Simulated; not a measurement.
# Mo_Al (0) in a 54-atom cell of AlN (F-43m)

How does the lattice of AlN (F-43m) respond to Mo_Al at charge 0, and which states lie at the filling edge? The model is a cell of 54 host atoms with 1 Al taken out and 1 Mo put in.

Program: an electronic-structure code. Level of theory: plane-wave PAW DFT, r2SCAN; relaxation and single points of a defect supercell. Results are calculated unless marked as measured.

**1. The starting structure**

The cell holds 54 atoms: 26 Al, 27 N and 1 Mo. Cell: a = 9.269 Å, b = 9.269 Å, c = 9.269 Å, α = 60.0°, β = 60.0°, γ = 60.0°. It derives from AlN (space group F-43m). Nearest the centre at fractional (0.333, 0.667, 0.667): Mo35 at 0.00 Å, N34 at 1.89 Å, N30 at 1.89 Å, N18 at 1.89 Å, N36 at 1.89 Å, Al23 at 3.09 Å, Al31 at 3.09 Å, Al5 at 3.09 Å.

Structure file:

```xyz
54
Lattice="0.0000 6.5542 6.5542 6.5542 0.0000 6.5542 6.5542 6.5542 0.0000" Properties=species:S:1:pos:R:3 pbc="T T T"
Al    0.0000    0.0000    0.0000
N     1.0924    1.0924    1.0924
Al    2.1847    2.1847    0.0000
N     3.2771    3.2771    1.0924
Al    4.3695    4.3695    0.0000
N     5.4618    5.4618    1.0924
Al    2.1847    0.0000    2.1847
N     3.2771    1.0924    3.2771
Al    4.3695    2.1847    2.1847
N     5.4618    3.2771    3.2771
Al    6.5542    4.3695    2.1847
N     7.6466    5.4618    3.2771
Al    4.3695    0.0000    4.3695
N     5.4618    1.0924    5.4618
Al    6.5542    2.1847    4.3695
N     7.6466    3.2771    5.4618
Al    8.7389    4.3695    4.3695
N     9.8313    5.4618    5.4618
Al    0.0000    2.1847    2.1847
N     1.0924    3.2771    3.2771
Al    2.1847    4.3695    2.1847
N     3.2771    5.4618    3.2771
Al    4.3695    6.5542    2.1847
N     5.4618    7.6466    3.2771
Al    2.1847    2.1847    4.3695
N     3.2771    3.2771    5.4618
Al    4.3695    4.3695    4.3695
N     5.4618    5.4618    5.4618
Al    6.5542    6.5542    4.3695
N     7.6466    7.6466    5.4618
Al    4.3695    2.1847    6.5542
N     5.4618    3.2771    7.6466
Al    6.5542    4.3695    6.5542
N     7.6466    5.4618    7.6466
Mo    8.7389    6.5542    6.5542
N     9.8313    7.6466    7.6466
Al    0.0000    4.3695    4.3695
N     1.0924    5.4618    5.4618
Al    2.1847    6.5542    4.3695
N     3.2771    7.6466    5.4618
Al    4.3695    8.7389    4.3695
N     5.4618    9.8313    5.4618
Al    2.1847    4.3695    6.5542
N     3.2771    5.4618    7.6466
Al    4.3695    6.5542    6.5542
N     5.4618    7.6466    7.6466
Al    6.5542    8.7389    6.5542
N     7.6466    9.8313    7.6466
Al    4.3695    4.3695    8.7389
N     5.4618    5.4618    9.8313
Al    6.5542    6.5542    8.7389
N     7.6466    7.6466    9.8313
Al    8.7389    8.7389    8.7389
N     9.8313    9.8313    9.8313
```

The host's dielectric constants go in as inputs: 4.64 for the electrons alone, 8.51 with the ions, computed on the host (DFPT, PBEsol, on the r2SCAN cell), and a cell off the functional's own equilibrium shifts the ionic part.

The cell's shortest repeat is 9.3 Å.

Spin is on, and the cell's moment is fixed at 3 μB.

**2. Relaxation, r2SCAN**

Random displacements of about 0.05 Å break the site symmetry at the start, so that the relaxation can reach a distorted minimum if there is one. Forces are taken at one point at (¼, ¼, ¼). The moment is locked at 3 μB to get this spin state; other moments, where tried, are runs of their own.

q0_M3.relax/input.yaml

```yaml
crystal:
  lattice:
    - [0.0, 6.55418986, 6.55418986]
    - [6.55418986, 0.0, 6.55418986]
    - [6.55418986, 6.55418986, 0.0]
  atoms:
    - { symbol: Al, position: [0.0, 0.0, 0.0] }
    - { symbol: "N", position: [0.08333333, 0.08333333, 0.08333333] }
    - { symbol: Al, position: [0.0, 0.0, 0.33333333] }
    - { symbol: "N", position: [0.08333333, 0.08333333, 0.41666667] }
    - { symbol: Al, position: [0.0, 0.0, 0.66666667] }
    - { symbol: "N", position: [0.08333333, 0.08333333, 0.75] }
    - { symbol: Al, position: [0.0, 0.33333333, 0.0] }
    - { symbol: "N", position: [0.08333333, 0.41666667, 0.08333333] }
    - { symbol: Al, position: [0.0, 0.33333333, 0.33333333] }
    - { symbol: "N", position: [0.08333333, 0.41666667, 0.41666667] }
    - { symbol: Al, position: [0.0, 0.33333333, 0.66666667] }
    - { symbol: "N", position: [0.08333333, 0.41666667, 0.75] }
    - { symbol: Al, position: [0.0, 0.66666667, 0.0] }
    - { symbol: "N", position: [0.08333333, 0.75, 0.08333333] }
    - { symbol: Al, position: [0.0, 0.66666667, 0.33333333] }
    - { symbol: "N", position: [0.08333333, 0.75, 0.41666667] }
    - { symbol: Al, position: [0.0, 0.66666667, 0.66666667] }
    - { symbol: "N", position: [0.08333333, 0.75, 0.75] }
    - { symbol: Al, position: [0.33333333, 0.0, 0.0] }
    - { symbol: "N", position: [0.41666667, 0.08333333, 0.08333333] }
    - { symbol: Al, position: [0.33333333, 0.0, 0.33333333] }
    - { symbol: "N", position: [0.41666667, 0.08333333, 0.41666667] }
    - { symbol: Al, position: [0.33333333, 0.0, 0.66666667] }
    - { symbol: "N", position: [0.41666667, 0.08333333, 0.75] }
    - { symbol: Al, position: [0.33333333, 0.33333333, 0.0] }
    - { symbol: "N", position: [0.41666667, 0.41666667, 0.08333333] }
    - { symbol: Al, position: [0.33333333, 0.33333333, 0.33333333] }
    - { symbol: "N", position: [0.41666667, 0.41666667, 0.41666667] }
    - { symbol: Al, position: [0.33333333, 0.33333333, 0.66666667] }
    - { symbol: "N", position: [0.41666667, 0.41666667, 0.75] }
    - { symbol: Al, position: [0.33333333, 0.66666667, 0.0] }
    - { symbol: "N", position: [0.41666667, 0.75, 0.08333333] }
    - { symbol: Al, position: [0.33333333, 0.66666667, 0.33333333] }
    - { symbol: "N", position: [0.41666667, 0.75, 0.41666667] }
    - { symbol: Mo, position: [0.33333333, 0.66666667, 0.66666667], spin: 3.0 }
    - { symbol: "N", position: [0.41666667, 0.75, 0.75] }
    - { symbol: Al, position: [0.66666667, 0.0, 0.0] }
    - { symbol: "N", position: [0.75, 0.08333333, 0.08333333] }
    - { symbol: Al, position: [0.66666667, 0.0, 0.33333333] }
    - { symbol: "N", position: [0.75, 0.08333333, 0.41666667] }
    - { symbol: Al, position: [0.66666667, 0.0, 0.66666667] }
    - { symbol: "N", position: [0.75, 0.08333333, 0.75] }
    - { symbol: Al, position: [0.66666667, 0.33333333, 0.0] }
    - { symbol: "N", position: [0.75, 0.41666667, 0.08333333] }
    - { symbol: Al, position: [0.66666667, 0.33333333, 0.33333333] }
    - { symbol: "N", position: [0.75, 0.41666667, 0.41666667] }
    - { symbol: Al, position: [0.66666667, 0.33333333, 0.66666667] }
    - { symbol: "N", position: [0.75, 0.41666667, 0.75] }
    - { symbol: Al, position: [0.66666667, 0.66666667, 0.0] }
    - { symbol: "N", position: [0.75, 0.75, 0.08333333] }
    - { symbol: Al, position: [0.66666667, 0.66666667, 0.33333333] }
    - { symbol: "N", position: [0.75, 0.75, 0.41666667] }
    - { symbol: Al, position: [0.66666667, 0.66666667, 0.66666667] }
    - { symbol: "N", position: [0.75, 0.75, 0.75] }
  host:
    repeats: [3, 3, 3]
    atoms:
      - { symbol: Al, position: [0.0, 0.0, 0.0] }
      - { symbol: "N", position: [0.25, 0.25, 0.25] }
basis:
  ecutwfc: 500
  xc_grid: 2
hamiltonian:
  xc: r2scan
  pseudopotentials: { kind: paw, paw: { folder: soft_1 } }
kpoints:
  mp_grid: { grid: [1, 1, 1], shift: [0.25, 0.25, 0.25] }
magnetization:
  spin_polarized: true
  initial_magnetization: 3
  spin_locking: { lock_magnetization: hard }
scf:
  occupations: { method: fixed }
  max_iter: 60
output:
  forces: true
  charged_corrections:
    epsilon: 4.64
    static_epsilon: 8.51
    defect_position: [0.333333, 0.666667, 0.666667]
relax:
  f_tol: 0.02
  max_steps: 80
  random_displacement: { amplitude: 0.05, seed: 8516 }
checkpoint:
  write: "../q0_M3.relax.run"
  compress: false
  write_wavefunctions: true
  write_every: 100000
```

Command:

```console
$ dft run input.yaml --threads 4 --pin off --max-ram 7536MiB --backend cpu --events-out ev --progress --plain --runs-dir out
```

Numbers of over 12 decimals in the logs are rounded to 6 here.

The program printed:

```text
[... repeated set-up lines and file paths are left out, and long positions are rounded to six places ...]
Warning: This run holds its total moment fixed (magnetization.spin_locking.lock_magnetization: hard) and mixes its density by anderson or broyden (scf.mixing.algorithm, typed or taken by auto). [...]
Engine: dft, aarch64-unknown-linux-gnu
Pseudopotentials: kind: paw
Pseudopotential: Al, paw, valence charge 3, recommended cutoff 500 eV (meta_gga), soft_1/Al.paw
Pseudopotential: N, paw, valence charge 5, recommended cutoff 500 eV (meta_gga), soft_1/N.paw
Pseudopotential: Mo, paw, valence charge 14, recommended cutoff 500 eV (meta_gga), soft_1/Mo.paw
Functional definition: r2SCAN
  parameter k0 = 0.174
  parameter k1 = 0.065
  parameter a1 = 4.9479
  exchange = r2scan_x(k0 = k0, k1 = k1, a1 = a1)
  correlation = r2scan_c
Crystal: 54 atoms, lattice volume = 563.102 Å³
Basis set: ecut = 500 eV, 14331 PW (Γ), exchange–correlation on 144×144×144 points (8 copies of the dense FFT grid, shifted against one another)
Bands: 169, of which v1, the nominal top of the filled ones, is band 114 counted from 1 (113 counted from 0)
Symmetry: 1 space group operations
k-points: 1
Non-local potential: Al, projectors of the file, l = 0: 2, l = 1: 2, l = 2: 1
Non-local potential: N, projectors of the file, l = 0: 2, l = 1: 2, l = 2: 1
Non-local potential: Mo, projectors of the file, l = 0: 3, l = 1: 2, l = 2: 2, l = 3: 1
PAW form: soft (Blöchl's): semilocal exchange-correlation on the pseudo side does not see the compensation charge
PAW frozen core: Al, regenerated for the run's functional (the file was generated under x = pbe(κ = 0.804, μ = 0.219515), c = pbe(β = 0.066725))
PAW frozen core: N, regenerated for the run's functional (the file was generated under x = pbe(κ = 0.804, μ = 0.219515), c = pbe(β = 0.066725))
PAW frozen core: Mo, regenerated for the run's functional (the file was generated under x = pbe(κ = 0.804, μ = 0.219515), c = pbe(β = 0.066725))
PAW one-centre angular grid: Al, 302 points (default); XC on 160 Gauss nodes
PAW one-centre angular grid: N, 302 points (default); XC on 160 Gauss nodes
PAW one-centre angular grid: Mo, 590 points (default); XC on 160 Gauss nodes
Initial density: superposition of atomic densities (chi_scale 0.1, normalization cell, long waves kept (reshape's long-wave potential 0.02 eV rms))
Starting moments: Σ|m| = 3 μB on 1 of 54 sites
Initial wavefunctions: pseudopotential atomic-orbital guess
Functional: x = r2scan, c = r2scan; τ floored in thin density (d = 2e-4 eV/Å³)
SCF iter   1: F=—  HF=-29513.453695 eV  |F-HF|=—  |Δ(HF+E_count)|=         —  Δρ=7.44e-2 (↑7.44e-2 ↓6.95e-2)  dr2=1.39e2  dr2_τ=3.97e0  dr2_m=1.65e0  M=3.000 μB ∫|m|=3.138 μB  β_m=1.20  ethr=3.10e-3  ⟨swp⟩=4.5  Hψ=1085  notcnv=0  defer=104
preconditioner: auto → Resta (q_TF=auto, 2.345 Å⁻¹)  ε∞=3.4  [insulator: Δε(μ)=0.271 eV  Ē_g=15.011 eV  n_scr=112 (ndim 8)  ℏωp=23.2 eV  f_vac=0.000  ε∞_Penn≈3.4]
spin=Collinear: Resta preconditioning applied to the charge; magnetization (m = ρ↑ − ρ↓) channel mixes plain (no charge-response kernel on spin).
SCF iter   2: F=—  HF=-29487.519385 eV  |F-HF|=—  |Δ(HF+E_count)|=    2.59e1  Δρ=3.59e-2 (↑3.59e-2 ↓3.56e-2)  dr2=3.42e1  dr2_τ=3.86e-1  dr2_m=2.14e-1  M=3.000 μB ∫|m|=3.169 μB  β_m=1.20  ethr=3.10e-3  ⟨swp⟩=3.0  Hψ=601  notcnv=0  defer=103  κ⁻¹=1.0e0(r=1)
SCF iter   3: F=—  HF=-29483.704339 eV  |F-HF|=—  |Δ(HF+E_count)|=    3.82e0  Δρ=1.97e-2 (↑1.87e-2 ↓1.97e-2)  dr2=6.11e0  dr2_τ=5.29e-2  dr2_m=9.60e-2  M=3.000 μB ∫|m|=3.205 μB  β_m=1.20  ethr=3.10e-3  ⟨swp⟩=2.5  Hψ=711  notcnv=0  defer=103  κ⁻¹=1.0e-1(r=2)
SCF iter   4: F=—  HF=-29484.300901 eV  |F-HF|=—  |Δ(HF+E_count)|=   5.97e-1  Δρ=1.25e-2 (↑1.24e-2 ↓1.25e-2)  dr2=1.80e0  dr2_τ=2.71e-2  dr2_m=3.61e-3  M=3.000 μB ∫|m|=3.166 μB  β_m=1.20  ethr=2.69e-3  ⟨swp⟩=3.0  Hψ=481  notcnv=0  defer=106  κ⁻¹=1.3e-2(r=3)
SCF iter   5: F=—  HF=-29484.499914 eV  |F-HF|=—  |Δ(HF+E_count)|=   1.99e-1  Δρ=5.48e-3 (↑5.48e-3 ↓5.43e-3)  dr2=3.45e-1  dr2_τ=6.65e-3  dr2_m=1.12e-3  M=3.000 μB ∫|m|=3.155 μB  β_m=1.20  ethr=7.92e-4  ⟨swp⟩=2.0  Hψ=247  notcnv=0  defer=107  κ⁻¹=2.9e-3(r=4)
SCF iter   6: F=—  HF=-29484.546323 eV  |F-HF|=—  |Δ(HF+E_count)|=   4.64e-2  Δρ=1.01e-3 (↑9.91e-4 ↓1.01e-3)  dr2=1.14e-2  dr2_τ=2.71e-4  dr2_m=8.26e-4  M=3.000 μB ∫|m|=3.150 μB  β_m=1.20  ethr=1.52e-4  ⟨swp⟩=2.0  Hψ=248  notcnv=0  defer=107  κ⁻¹=3.9e-4(r=5)
SCF iter   7: F=—  HF=-29484.552008 eV  |F-HF|=—  |Δ(HF+E_count)|=   5.68e-3  Δρ=6.68e-4 (↑6.68e-4 ↓6.68e-4)  dr2=5.33e-3  dr2_τ=9.43e-5  dr2_m=1.12e-5  M=3.000 μB ∫|m|=3.146 μB  β_m=1.20  ethr=5.02e-6  ⟨swp⟩=2.0  Hψ=439  notcnv=0  defer=107  κ⁻¹=1.6e-5(r=6)
SCF iter   8: F=—  HF=-29484.553096 eV  |F-HF|=—  |Δ(HF+E_count)|=   1.09e-3  Δρ=2.52e-4 (↑2.52e-4 ↓2.42e-4)  dr2=8.19e-4  dr2_τ=1.70e-5  dr2_m=1.59e-5  M=3.000 μB ∫|m|=3.143 μB  β_m=1.20  ethr=2.35e-6  ⟨swp⟩=2.0  Hψ=536  notcnv=0  defer=107  κ⁻¹=5.8e-6(r=7)
SCF iter   9: F=—  HF=-29484.553461 eV  |F-HF|=—  |Δ(HF+E_count)|=   3.64e-4  Δρ=1.02e-4 (↑1.00e-4 ↓1.02e-4)  dr2=2.27e-4  dr2_τ=1.95e-6  dr2_m=2.68e-6  M=3.000 μB ∫|m|=3.144 μB  β_m=1.20  ethr=3.61e-7  ⟨swp⟩=2.0  Hψ=442  notcnv=0  defer=107  κ⁻¹=1.6e-6(r=8)
SCF iter  10: F=—  HF=-29484.553516 eV  |F-HF|=—  |Δ(HF+E_count)|=   5.50e-5  Δρ=4.30e-5 (↑4.28e-5 ↓4.30e-5)  dr2=3.99e-5  dr2_τ=4.99e-7  dr2_m=8.54e-7  M=3.000 μB ∫|m|=3.144 μB  β_m=1.20  ethr=1.00e-7  ⟨swp⟩=2.0  Hψ=429  notcnv=0  defer=107  κ⁻¹=1.1e-6(r=8)
SCF iter  11: F=-29484.553521 eV  HF=-29484.553523 eV  |F-HF|=2.09e-6  |Δ(HF+E_count)|=   7.63e-6  Δρ=2.35e-5 (↑2.19e-5 ↓2.35e-5)  dr2=6.10e-6  dr2_τ=1.52e-7  dr2_m=1.25e-7  M=3.000 μB ∫|m|=3.144 μB  ethr=4.41e-9  ⟨swp⟩=3.5  Hψ=803  notcnv=0
SCF 1 converged in 11 iterations: F = -29484.553521 eV  dr2 = 6.10e-6
  greatest PAW one-centre occupation: 1.000 electrons in one spin orbital (limit 2), on the Mo atom at site 34 (counted from 0), in its partial waves of l = 0
relax step   1: F+E_penalty+E_count = -29484.55352124 eV  Δ(F+E_penalty+E_count) = +0.000e0 eV  max|allowed force component| = 3.907e0 eV/Å  Δτ_max = 0.0000 Å  (11 SCF iters, dr2 threshold 1.00e-5 eV, accepted)
[... the SCF cycles and remarks between the steps are left out from here to the last step ...]
relax step   2: F+E_penalty+E_count = -29486.80797218 eV  Δ(F+E_penalty+E_count) = -2.254e0 eV  max|allowed force component| = 1.315e0 eV/Å  Δτ_max = 0.1277 Å  (7 SCF iters, dr2 threshold 1.00e-4 eV, accepted)
relax step   3: F+E_penalty+E_count = -29487.40923052 eV  Δ(F+E_penalty+E_count) = -6.013e-1 eV  max|allowed force component| = 3.571e-1 eV/Å  Δτ_max = 0.1233 Å  (8 SCF iters, dr2 threshold 1.00e-4 eV, accepted)
relax step   4: F+E_penalty+E_count = -29487.45693453 eV  Δ(F+E_penalty+E_count) = -4.770e-2 eV  max|allowed force component| = 2.094e-1 eV/Å  Δτ_max = 0.0152 Å  (7 SCF iters, dr2 threshold 9.41e-6 eV, accepted)
relax step   5: F+E_penalty+E_count = -29487.44820443 eV  Δ(F+E_penalty+E_count) = +8.730e-3 eV  max|allowed force component| = 4.006e-1 eV/Å  Δτ_max = 0.0414 Å  (7 SCF iters, dr2 threshold 3.23e-6 eV, rejected (line search))
relax step   6: F+E_penalty+E_count = -29487.46689893 eV  Δ(F+E_penalty+E_count) = -9.964e-3 eV  max|allowed force component| = 6.936e-2 eV/Å  Δτ_max = 0.0204 Å  (9 SCF iters, accepted)
relax step   7: F+E_penalty+E_count = -29487.46802018 eV  Δ(F+E_penalty+E_count) = -1.121e-3 eV  max|allowed force component| = 1.902e-2 eV/Å  Δτ_max = 0.0114 Å  (7 SCF iters, dr2 threshold 5.28e-7 eV, accepted)
iter 1 solved again at ethr=6.60e-11 eV; its pass at ethr=3.10e-3 eV (dr2=1.50e-7 eV) is discarded
SCF iter   1: F=—  HF=-29487.468020 eV  |F-HF|=—  |Δ(HF+E_count)|=         —  Δρ=3.38e-6 (↑3.36e-6 ↓3.38e-6)  dr2=1.50e-7  dr2_τ=3.14e-9  dr2_m=3.34e-9  M=3.000 μB ∫|m|=3.200 μB  β_m=1.20  ethr=6.60e-11  ⟨swp⟩=1.0  Hψ=794  notcnv=0  defer=96
SCF iter   2: F=-29487.468020 eV  HF=-29487.468020 eV  |F-HF|=5.99e-8  |Δ(HF+E_count)|=   7.06e-8  Δρ=2.40e-6 (↑2.40e-6 ↓2.40e-6)  dr2=8.21e-8  dr2_τ=1.44e-9  dr2_m=3.79e-10  M=3.000 μB ∫|m|=3.200 μB  ethr=4.41e-11  ⟨swp⟩=1.5  Hψ=782  notcnv=0
SCF 8 converged in 2 iterations: F = -29487.468020 eV  dr2 = 8.21e-8
relax step   8: F+E_penalty+E_count = -29487.46802021 eV  Δ(F+E_penalty+E_count) = -2.674e-8 eV  max|allowed force component| = 1.914e-2 eV/Å  Δτ_max = 0.0000 Å  (2 SCF iters, accepted)
NSCF: frozen V_eff on 1 k-points
the band table was solved once a step of the walk had ended and its energy, with any forces and stress, was formed, with the checks that follow a solve (1915 applications of the Hamiltonian). They found nothing against the state; [...]
iter 1 solved again at ethr=3.61e-11 eV; its pass at ethr=3.10e-3 eV (dr2=8.20e-8 eV) is discarded
SCF iter   1: F=—  HF=-29487.468020 eV  |F-HF|=—  |Δ(HF+E_count)|=         —  Δρ=2.40e-6 (↑2.40e-6 ↓2.40e-6)  dr2=8.20e-8  dr2_τ=1.44e-9  dr2_m=3.81e-10  M=3.000 μB ∫|m|=3.200 μB  β_m=1.20  ethr=3.61e-11  ⟨swp⟩=1.0  Hψ=944  notcnv=0
SCF iter   2: F=-29487.468020 eV  HF=-29487.468020 eV  |F-HF|=3.64e-8  |Δ(HF+E_count)|=   3.26e-8  Δρ=1.80e-6 (↑1.80e-6 ↓1.79e-6)  dr2=4.82e-8  dr2_τ=7.71e-10  dr2_m=5.42e-11  M=3.000 μB ∫|m|=3.200 μB  ethr=3.61e-11  ⟨swp⟩=3.0  Hψ=692  notcnv=0
SCF 9 converged in 2 iterations: F = -29487.468020 eV  dr2 = 4.82e-8
NSCF: frozen V_eff on 1 k-points
the band table was solved once a step of the walk had ended and its energy, with any forces and stress, was formed, with the checks that follow a solve (1310 applications of the Hamiltonian). They found nothing against the state; [...]
SCF converged after 2 iterations
Stability not checked: this state was not tested for a lower state beside it, because the mixer in use, unlike msr1, does not test its closes by its own steps (another_mixer; see scf.mixing.algorithm and scf.lower_state_search)
Magnetization: 3.0000 μB (115.0000 up, 112.0000 down)
Absolute magnetization: 3.2051 μB (∫|ρ↑−ρ↓|, with the PAW one-centre terms)
Spin contamination: 0.0161 ħ² per cell (⟨S²⟩ above its minimum at these occupations)
Per-site moments (μB) at R_I (Å): [(0.000108795, 0.780154), (0.000698581, 0.777834), (0.000757689, 0.773614), [... 51 left out ...]
Free energy (F): -29487.468020 eV
Harris-Foulkes:  -29487.468020 eV  (|F-HF|=3.64e-8)
Internal energy: -29487.468020 eV  (E = F + TS)
E sigma→0 (E₀):  -29487.468020 eV
Fermi energy:    9.941494 (↑ 9.941494, ↓ 7.049438) eV
--- Per-component energies (eV) ---
  E_band       = 148.632620
  E_kinetic    = 4671.511851
  E_local      = -7360.854530  (includes V_loc(G=0)·N_el)
  E_nonlocal   = 1319.615188
  E_hartree    = 2778.020361
  E_xc         = -2735.939520
  E_vxc        = -3396.578653  (∫ρ·V_xc dr)
  E_paw        = -19090.666059  (= ΣΔE_a)
  E_vpaw       = -825.715259  (= ΣTr[D̂ρ^β])
  E_aug_tail   = -0.000148  (compensation charges beyond the density's cutoff)
  E_vtau       = 184.613062  (kinetic-family band-sum trace: ∫τ·v_τ [+ j·A + Jᵃ·Aᵃ] dr)
  E_ewald      = -9066.572903
  E_core_change = -2.582261  (= ΣΔE_core)
  E_smearing   = -0.000000  (= −TS)
  E_closure    = 0.000000  (closes the sum)
  Σ components = -29487.468020   (vs F -29487.468020, Δ=0.00e0)
--- Forces (eV/Å), atoms counted from 1 ---
  atom   1  Al    -0.00923682    -0.00993338     0.00874446
  atom   2  N      0.00690201     0.00368349    -0.00247621
  [... 2 atoms left out ...]
  atom   5  Al    -0.00822686    -0.01165649     0.00222749
  [... 7 atoms left out ...]
  atom  13  Al    -0.00091496    -0.00055877     0.00097384
  [... 4 atoms left out ...]
  atom  18  N     -0.01023178     0.01248879     0.00733166
  [... 4 atoms left out ...]
  atom  23  Al    -0.00820372    -0.01149846    -0.00370785
  [... 6 atoms left out ...]
  atom  30  N     -0.00597170     0.00733278     0.00075382
  atom  31  Al    -0.01330208    -0.00783814     0.00210408
  [... 2 atoms left out ...]
  atom  34  N     -0.00339128     0.00000012     0.00449178
  atom  35  Mo     0.01281763    -0.01984130    -0.01894621
  atom  36  N      0.00252281     0.01270457     0.00344374
  [... 16 atoms left out ...]
  atom  53  Al     0.00409597    -0.01232546    -0.01259874
  [... 1 atom left out ...]
  max |Σ_I F_I| component: 3.50e-2 eV/Å
--- Band table (eV) ---
  k-point 0 ↑: bands = ["-54.2014", "-27.8454", "-27.8451", "-27.6932", [... 161 left out ...] "18.3759", "18.4695", "18.4697", "18.8528"]
  k-point 0 ↓: bands = ["-52.5759", "-26.2940", "-26.2920", "-25.3063", [... 161 left out ...] "18.5291", "18.5294", "18.5828", "18.9157"]
--- Relaxed structure (8 steps of the walk, 7 accepted, 0 SCFs on fresh bases) ---
  F+E_penalty+E_count = -29487.46802021 eV   max|allowed force component| = 1.914e-2 eV/Å
  atoms:
    - { symbol: Al, position: [0.000230, 0.001258, 3.9801627453068134e-6] }
    - { symbol: N, position: [0.083601, 0.084889, 0.083521] }
    [... 2 atoms left out ...]
    - { symbol: Al, position: [-0.003543, 0.007103, 0.666910] }
    [... 7 atoms left out ...]
    - { symbol: Al, position: [-0.003546, 0.668177, 0.005787] }
    [... 4 atoms left out ...]
    - { symbol: N, position: [0.063233, 0.759923, 0.758564] }
    [... 4 atoms left out ...]
    - { symbol: Al, position: [0.334126, 0.000910, 0.667209] }
    [... 6 atoms left out ...]
    - { symbol: N, position: [0.425452, 0.397629, 0.758571] }
    - { symbol: Al, position: [0.334076, 0.668553, -0.000402] }
    [... 2 atoms left out ...]
    - { symbol: N, position: [0.425466, 0.759905, 0.396322] }
    - { symbol: Mo, position: [0.323470, 0.657666, 0.656366] }
    - { symbol: N, position: [0.420531, 0.754985, 0.753580] }
    [... 16 atoms left out ...]
    - { symbol: Al, position: [0.666566, 0.668539, 0.667155] }
    [... 1 atom left out ...]
```

Run time: 2.4 min. Hardware: 4 threads of Arm Neoverse V1, shared host; peak memory 1.9 GiB.

[end of part 1 of 2]

[Logs are printed without paths, hosts, clocks, repeated set-up lines and the standing remarks that a program may print on its own settings, such as how far it seeks lower states.]

[Hosts, paths, dates, database ids (printed as entryN), source tags and the programs' standing remarks are cut or masked in the printed files.]

[A defect's name tells the site on which it was built; relaxed atoms can leave that site.]

[For some hosts the program warned that the k-mesh of the response run may be too coarse for force constants and the static dielectric constant; such warnings are not shown here.]
